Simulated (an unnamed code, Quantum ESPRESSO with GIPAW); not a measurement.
# Solid-state NMR of RbCaH3 by GIPAW

Wanted: NMR shieldings and quadrupolar couplings for each site of RbCaH3.

Main program and level: Quantum ESPRESSO with GIPAW 8.0dev (patched build); DFT, PBEsol, plane-wave PAW (pslibrary 1.0.0 recipes), scalar-relativistic, GIPAW; a patched development version of the program.

**1. Set-up**

It takes space group Pm-3m (No. 221, cubic). The conventional cell has a = 4.547 Å, b = 4.547 Å, c = 4.547 Å, α = 90.00°, β = 90.00°, γ = 90.00°. Nearest to Rb lie 12 H at 3.22 Å. Nearest to Ca lie 6 H at 2.27 Å. Nearest to H lie 2 Ca at 2.27 Å and 4 Rb at 3.22 Å and 8 H at 3.22 Å. Farther neighbours are not listed.

The cell is an entry of the Crystallography Open Database; it need not be the form that is stable at ambient conditions.

**2. Self-consistent run**

The shielding is a linear response of the occupied states, which this run provides. It is converged far beyond what an energy needs, since the response uses the wavefunctions themselves. No empty states are asked for: the response is solved without them. The D3 switch adds an energy alone and leaves the states untouched. The mesh has a spacing of 0.28 Å⁻¹ at most. The PAW files were made with ld1.x from the pslibrary 1.0.0 recipes, with GIPAW reconstruction switched on.

scf.in reads:

```
&control
  calculation = 'scf'
  prefix = 'x'
  outdir = './tmp/'
  pseudo_dir = './'
/
&system
  ibrav = 0
  nat = 5
  ntyp = 3
  ecutwfc = 55
  ecutrho = 330
  nbnd = 11
  vdw_corr = 'grimme-d3'
  dftd3_version = 4
/
&electrons
  conv_thr = 1.0d-10
  mixing_beta = 0.7
  electron_maxstep = 100
/
ATOMIC_SPECIES
  Rb 85.468 Rb.pbesol-spn-kjpaw_psl.1.0.0-gipaw.UPF
  Ca 40.078 Ca.pbesol-spn-kjpaw_psl.1.0.0-gipaw.UPF
  H 1.008 H.pbesol-kjpaw_psl.1.0.0-gipaw.UPF
CELL_PARAMETERS angstrom
  4.54700000 0.00000000 0.00000000
  0.00000000 4.54700000 0.00000000
  0.00000000 0.00000000 4.54700000
ATOMIC_POSITIONS crystal
  Rb 0.00000000 0.00000000 0.00000000
  Ca 0.50000000 0.50000000 0.50000000
  H 0.50000000 0.50000000 0.00000000
  H 0.50000000 0.00000000 0.50000000
  H 0.00000000 0.50000000 0.50000000
K_POINTS automatic
  5 5 5 0 0 0
```

The run is started by

```sh
mpirun -np 2 pw.x -nk 2 -in scf.in > scf.out
```

The program printed:

```text
using ibrav=0 with symmetry is DISCOURAGED, use correct ibrav instead

     bravais-lattice index     =            0
     lattice parameter (alat)  =       8.5926  a.u.
     unit-cell volume          =     634.4121 (a.u.)^3
     number of atoms/cell      =            5
     number of atomic types    =            3
     number of electrons       =        22.00
     number of Kohn-Sham states=           11
     kinetic-energy cutoff     =      55.0000  Ry
     charge density cutoff     =     330.0000  Ry
     scf convergence threshold =      1.0E-10
     mixing beta               =       0.7000
     number of iterations used =            8  plain     mixing
     Exchange-correlation= SLA-PW-PSX-PSC
                           (   1   4  10   8   0   0   0)
[...]
Rb                9.00    85.46800     Rb( 1.00)
     Ca               10.00    40.07800     Ca( 1.00)
     H                 1.00     1.00800     H ( 1.00)

     48 Sym. Ops., with inversion, found
[...]
DFT-D3 Dispersion Correction (3-body terms):
       Reference C6 values for interpolation:

         atom   Coordination number   C6
         H          0.912             6.05
         H          0.000            15.18
         Ca         0.000          4705.37
         Ca         0.983          3050.38
         Ca         1.935           686.67
         Rb         0.000         12277.55
         Rb         0.974           952.52

       Values used:

         atom   Coordination number  R0_AB[au]  C6      C8
         Rb        15.521            4.363    952.52 260868.18
         Ca        13.462            3.877    686.67 103151.01
         H          2.464            2.062      6.05     73.18
         H          2.464            2.062      6.05     73.18
         H          2.464            2.062      6.05     73.18

         Molecular C6 ( Ry / a.u.^6 ) =      4090.79

     number of k points=    10
[...]
Dense  grid:    64229 G-vectors     FFT dimensions: (  50,  50,  50)

     Smooth grid:    35033 G-vectors     FFT dimensions: (  45,  45,  45)

     Check: negative core charge=   -0.000001

     Initial potential from superposition of free atoms

     starting charge      21.9733, renormalised to      22.0000
     Starting wfcs are   19 randomized atomic wfcs

     Self-consistent Calculation

     iteration #  1     ecut=    55.00 Ry     beta= 0.70
     Davidson diagonalization with overlap
     ethr =  1.00E-02,  avg # of iterations =  1.8

     total energy              =    -371.46166580 Ry
     estimated scf accuracy    <       0.32155052 Ry

     iteration #  2     ecut=    55.00 Ry     beta= 0.70
     Davidson diagonalization with overlap
     ethr =  1.46E-03,  avg # of iterations =  4.5

     total energy              =    -371.56583247 Ry
     estimated scf accuracy    <       0.01044958 Ry

     iteration #  3     ecut=    55.00 Ry     beta= 0.70
     Davidson diagonalization with overlap
     ethr =  4.75E-05,  avg # of iterations =  6.3

     total energy              =    -371.57652246 Ry
     estimated scf accuracy    <       0.00162939 Ry

[...]
total energy              =    -371.57724627 Ry
[...]
iteration # 14     ecut=    55.00 Ry     beta= 0.70
     Davidson diagonalization with overlap
     ethr =  9.53E-12,  avg # of iterations =  5.3

     total energy              =    -371.57724628 Ry
     estimated scf accuracy    <          1.0E-10 Ry

     iteration # 15     ecut=    55.00 Ry     beta= 0.70
     Davidson diagonalization with overlap
     ethr =  4.56E-13,  avg # of iterations =  7.1

     End of self-consistent calculation
     [one-electron energies left out]

!    total energy              =    -371.57724628 Ry
     total all-electron energy =     -7321.486419 Ry
     estimated scf accuracy    <          1.5E-11 Ry

     The total energy is the sum of the following terms:
     one-electron contribution =     -49.18513834 Ry
     hartree contribution      =      29.96780633 Ry
     xc contribution           =     -33.20570535 Ry
     ewald contribution        =     -82.29403220 Ry
     DFT-D3 Dispersion         =      -0.04357095 Ry
     one-center paw contrib.   =    -236.81660577 Ry

     convergence has been achieved in  15 iterations
[...]
JOB DONE.
```

It converged in 15 cycles to an estimated accuracy of 1e-11 Ry, on 10 irreducible k-points.

**3. Shieldings**

The job finds the current that a weak uniform field induces (applied as a long wave, q_gipaw) and the field that this current makes at each nucleus. On atoms with p or d valence electrons much of the paramagnetic part arises close to the nucleus, where the PAW partial waves rebuild the true states. pawproj makes the reconstruction use the PAW data sets' own projectors.

nmr.in reads:

```
&inputgipaw
  job = 'nmr'
  prefix = 'x'
  tmp_dir = './tmp/'
  restart_mode = 'from_scratch'
  verbosity = 'low'
  q_gipaw = 0.01
  spline_ps = .true.
  conv_threshold = 1.0d-14
  use_nmr_macroscopic_shape = .false.
  pawproj(1) = .true.
  pawproj(2) = .true.
  pawproj(3) = .true.
/
```

The run is started by

```sh
mpirun -np 2 gipaw.x -in nmr.in > nmr.out
```

The program printed:

```text
[banner, memory and clock lines left out]
[a note of our patched build left out]

     Parallelizing q-star over 1 images

     IMPORTANT: XC functional enforced from input :
     Exchange-correlation= PBESOL
                           (   1   4  10   8   0   0   0)
     Any further DFT definition will be discarded
     Please, verify this is what you really want

     Check: negative core charge=   -0.000001
[...]
projs nearly linearly dependent: l=0  n1,n2= 1, 2  s=  0.99580793
[...]
projs nearly linearly dependent: l=0  n1,n2= 1, 2  s=  0.99168239
[...]
projs nearly linearly dependent: l=0  n1,n2= 1, 2  s=  0.99970544
[...]
alpha_pv=     76.6817 eV

     spline_ps is .false., expect some extrapolation errors

     q-space interpolation up to    66.00 Rydberg

     GIPAW job: nmr
     NMR macroscopic correction: no
[...]
Computing the magnetic susceptibility     isolve=0    ethr=  0.1000E-13
     Starting from scratch
     k-point #    1 of    10      pool #  1
[...]
End of magnetic susceptibility calculation

     f-sum rule (1st term):
           -23.5902          0.0000          0.0000
             0.0000        -23.5902          0.0000
             0.0000          0.0000        -23.5902

     f-sum rule (2nd term):
            -0.3239          0.0000          0.0000
             0.0000         -0.3239          0.0000
             0.0000          0.0000         -0.3239

     f-sum rule (should be   -23.9153):
           -23.9142          0.0000          0.0000
             0.0000        -23.9142          0.0000
             0.0000          0.0000        -23.9142

[... susceptibilities left out ...]
     Contributions to the NMR chemical shifts: -------------------------------

     Macroscopic shape contribution in ppm:                    0.00
             0.0000          0.0000          0.0000
             0.0000          0.0000          0.0000
             0.0000          0.0000          0.0000

     Core contribution in ppm:

     Atom  1  Rb  pos: (  0.000000  0.000000  0.000000)  core sigma:        3326.77
     Atom  2  Ca  pos: (  0.500000  0.500000  0.500000)  core sigma:        1264.01
     Atom  3  H   pos: (  0.500000  0.500000  0.000000)  core sigma:           0.00
     Atom  4  H   pos: (  0.500000  0.000000  0.500000)  core sigma:           0.00
     Atom  5  H   pos: (  0.000000  0.500000  0.500000)  core sigma:           0.00

     Bare contribution in ppm:

     Atom  1  Rb  pos: (  0.000000  0.000000  0.000000)  bare sigma:         110.92
[...]
Atom  2  Ca  pos: (  0.500000  0.500000  0.500000)  bare sigma:          65.67
[...]
Atom  3  H   pos: (  0.500000  0.500000  0.000000)  bare sigma:          20.00
[...]
Atom  4  H   pos: (  0.500000  0.000000  0.500000)  bare sigma:          20.00
[...]
Atom  5  H   pos: (  0.000000  0.500000  0.500000)  bare sigma:          20.00
[...]
Diamagnetic contribution in ppm:

     Atom  1  Rb  pos: (  0.000000  0.000000  0.000000)  dia sigma:         -16.03
[...]
Atom  2  Ca  pos: (  0.500000  0.500000  0.500000)  dia sigma:          -3.53
[...]
Atom  3  H   pos: (  0.500000  0.500000  0.000000)  dia sigma:           0.91
[...]
Atom  4  H   pos: (  0.500000  0.000000  0.500000)  dia sigma:           0.91
[...]
Atom  5  H   pos: (  0.000000  0.500000  0.500000)  dia sigma:           0.91
[...]
Paramagnetic contribution in ppm:

     Atom  1  Rb  pos: (  0.000000  0.000000  0.000000)  para sigma:       -1066.32
[...]
Atom  2  Ca  pos: (  0.500000  0.500000  0.500000)  para sigma:        -664.26
[...]
Atom  3  H   pos: (  0.500000  0.500000  0.000000)  para sigma:           0.00
[...]
Atom  4  H   pos: (  0.500000  0.000000  0.500000)  para sigma:           0.00
[...]
Atom  5  H   pos: (  0.000000  0.500000  0.500000)  para sigma:           0.00
[...]
Paramagnetic US occ-occ contribution in ppm:

     Atom  1  Rb  pos: (  0.000000  0.000000  0.000000)  para_oo sigma:          -0.11
[...]
Atom  2  Ca  pos: (  0.500000  0.500000  0.500000)  para_oo sigma:           0.03
[...]
Atom  3  H   pos: (  0.500000  0.500000  0.000000)  para_oo sigma:           0.00
[...]
Atom  4  H   pos: (  0.500000  0.000000  0.500000)  para_oo sigma:           0.00
[...]
Atom  5  H   pos: (  0.000000  0.500000  0.500000)  para_oo sigma:           0.00
[...]
Paramagnetic US L_R Q_R contribution in ppm:

     Atom  1  Rb  pos: (  0.000000  0.000000  0.000000)  para_lq sigma:         739.87
[...]
Atom  2  Ca  pos: (  0.500000  0.500000  0.500000)  para_lq sigma:         272.57
[...]
Atom  3  H   pos: (  0.500000  0.500000  0.000000)  para_lq sigma:           0.00
[...]
Atom  4  H   pos: (  0.500000  0.000000  0.500000)  para_lq sigma:           0.00
[...]
Atom  5  H   pos: (  0.000000  0.500000  0.500000)  para_lq sigma:           0.00
[...]
Total NMR chemical shifts in ppm: ---------------------------------------
     (adopting the Simpson convention for anisotropy and asymmetry)-----------

     Atom  1  Rb  pos: (  0.000000  0.000000  0.000000)  Total sigma:        3095.09
          3095.0945          0.0000          0.0000
            -0.0000       3095.0945         -0.0000
            -0.0000         -0.0000       3095.0945

     Rb      1    anisotropy:      0.00    eta:    0.0000
[...]
Atom  2  Ca  pos: (  0.500000  0.500000  0.500000)  Total sigma:         934.50
           934.5021         -0.0000         -0.0000
            -0.0000        934.5021         -0.0000
             0.0000          0.0000        934.5021

     Ca      2    anisotropy:      0.00    eta:    0.0000
[...]
Atom  3  H   pos: (  0.500000  0.500000  0.000000)  Total sigma:          20.91
            21.2348          0.0000         -0.0000
            -0.0000         21.2348         -0.0000
             0.0000          0.0000         20.2466

     H       3    anisotropy:     -0.99    eta:    0.0000
[...]
Atom  4  H   pos: (  0.500000  0.000000  0.500000)  Total sigma:          20.91
[... its tensor is left out ...]
     Atom  5  H   pos: (  0.000000  0.500000  0.500000)  Total sigma:          20.91
[... its tensor is left out ...]
```

The f-sum rule is met to 0.0011 of 23.9 (0.005 %). Converged shieldings require that this miss be small, but a small miss does not prove them.

From the symmetric part of each tensor, with principal values σ11 ≤ σ22 ≤ σ33: σ_iso is their mean, the span is σ33 − σ11 and the skew 3(σ_iso − σ22)/span. (gipaw.x prints an anisotropy in another convention.)

| site | atom no. | atoms in cell | σ_iso (ppm) | span (ppm) | skew |
| --- | --- | --- | --- | --- | --- |
| Rb | 1 | 1 | 3095 | 0 | - |
| Ca | 2 | 1 | 935 | 0 | - |
| H | 3 | 3 | 20.91 | 0.99 | -1.00 |

The macroscopic shape term is switched off. For a spherical sample the valence susceptibility of this run would add about 4 ppm to every site, a rough estimate, since the susceptibility converges slowly and lacks part of the PAW terms. Differences within the crystal don't depend on it, but shieldings of different compounds can't be compared to better than a few ppm without it.

Rb and Ca sit on cubic site symmetry, where the tensor must be isotropic. An axis of order three or more runs through H, so two principal values coincide and the skew is ±1.

**4. Field gradients**

2H has a quadrupole moment, which couples to the field gradient and broadens the lines. The gradient is a property of the ground-state density and needs no response; it is taken from a second code that counts the whole PAW charge. C_Q = eQV_zz/h, with Q = 0.00285783 barn for 2H.

This step: DFT, PBEsol, plane-wave PAW, default files (PAW set soft_2), scalar-relativistic, field gradients (unnamed code), on the same atoms.

The gradients were asked for in a first single point on this cell, whose log ends:

```text
[... set-up, SCF cycles and energies left out ...]
--- PAW observables at the nuclei: V_zz in 10²¹ V/m², potentials from the cell's mean, atoms counted from 1 ---
  atom   1  Rb V_zz =    +0.000000   η = 0.0000   by run symmetry: forbidden   C_q = +0.0000 MHz
  atom   2  Ca V_zz =    -0.000000   η = 0.0000   by run symmetry: forbidden   C_q = +0.0000 MHz
  atom   3  H  V_zz =    +0.392273   η = 0.0000   by run symmetry: allowed   C_q = +0.0271 MHz
  atom   4  H  V_zz =    +0.392273   η = 0.0000   by run symmetry: allowed   C_q = +0.0271 MHz
  atom   5  H  V_zz =    +0.392273   η = 0.0000   by run symmetry: allowed   C_q = +0.0271 MHz
[the lines on potentials at the nuclei are left out]
```

Wall time 1.2 s (2 threads of Arm Neoverse V1, shared host); peak memory 0.34 GiB; 2.1 s of CPU time.

The same from gipaw.x, job efg, which warns that it leaves out the neighbours' augmentation charge. V_zz in 10²¹ V/m²:

| site | unnamed code | gipaw.x | η_Q, first | η_Q, second |
| --- | --- | --- | --- | --- |
| H | 0.392 | 0.204 | 0.00 | 0.00 |

Among gradients over 0.05 the ratio is farthest from one on H, by 48 %; the first column is used below.

**5. NMR parameters by site**

Covalently bonded atoms count as neighbours within 1.18 times the sum of their radii. Otherwise a cation's neighbours lie within 1.2 times its shortest bond (1.3 for large cations, each anion's radius taken off where they differ), and an anion's are the cations that count it.

| site | atom no. | atoms in cell | surroundings | bonds (Å) | σ_iso (ppm) | C_Q (MHz) | η_Q |
| --- | --- | --- | --- | --- | --- | --- | --- |
| Rb | 1 | 1 | RbH12 | 3.215 | 3095 | 0.00 | 0.00 |
| Ca | 2 | 1 | CaH6 | 2.273 | 935 | 0.00 | 0.00 |
| H | 3 | 3 | bound to Ca2Rb4 | 2.27 to 3.22 | 20.91 | 0.027 | 0.00 |

**6. Other settings and structures**

Each row names what was changed: another cell volume at fixed fractional coordinates shows the pull of bond length.

Changes of σ_iso (ppm) against the run above (PBEsol, cutoffs 55 and 330 Ry, mesh 5×5×5).

| run | f-sum miss | Rb | Ca | H |
| --- | --- | --- | --- | --- |
| volume × 1.040 | 0.0011 | +18.1 | +11.8 | +0.03 |

**7. A bad input**

One more run, with a slip of the kind that is easily made.

scf.in: that of step 2 with these lines changed.

```diff
@@ -29,3 +29,3 @@
   0.00000000 0.00000000 4.54700000
-ATOMIC_POSITIONS crystal
+ATOMIC_POSITIONS cristal
   Rb 0.00000000 0.00000000 0.00000000
```

The run is started by

```sh
mpirun -np 2 pw.x -nk 2 -in scf.in > scf.out
```

The program printed:

```text
Error in routine read_cards:
     unknown option for ATOMIC_POSITION: ATOMIC_POSITIONS CRISTAL

     stopping ...
```

The program stopped with an error: Error in routine read_cards: unknown option for ATOMIC_POSITION: ATOMIC_POSITIONS CRISTAL. The fault: a misspelt option of a card. 

**8. Summary of results**

```json
{
 "1H shielding without shape term": "20.91 ppm",
 "2H size of C_Q": "0.027 MHz",
 "43Ca shielding without shape term": "935 ppm",
 "87Rb shielding without shape term": "3095 ppm"
}
```

What this shows: 1H has one site (bound to Ca2Rb4), with isotropic shielding 20.91 ppm (shape term left out). A shift needs a reference, δ = σ_ref − σ, fixed on measured compounds; for 1H of this kind at this level too few were at hand, or they scattered too widely about a line, so none is given. A finer mesh and a higher cutoff were not carried through on these files. The scalar-relativistic files are used with non-relativistic response operators, which weighs most on the heavy atoms' own shieldings. Hydrogen's values are less sure: the bulk susceptibility matters on its narrow scale, and it is treated as a fixed classical nucleus at 0 K; its positions come from the diffraction data, which tend to shorten bonds to H. This build of gipaw.x prints that it is not audited and that its numbers are no references by themselves. It also reports spline_ps as false although the input sets it; why was not traced. Without spin-orbit coupling, gradients at and beside the heavy atoms are unsure. 1 further run of this session failed or came with warnings and is not shown (1 stopped by an error).

[Banner, clock, file and message-heading lines were taken out of the pw.x and gipaw.x logs.]

[Logs are printed without paths, hosts, clocks, repeated set-up lines and the standing remarks that a program may print on its own settings, such as how far it seeks lower states.]

[Hosts, paths, dates, database ids (printed as entryN), source tags and the programs' standing remarks are cut or masked in the printed files.]

[Where no reference line passes its bar on scatter, no shift is given, so a measured shift of this compound may stand uncompared.]
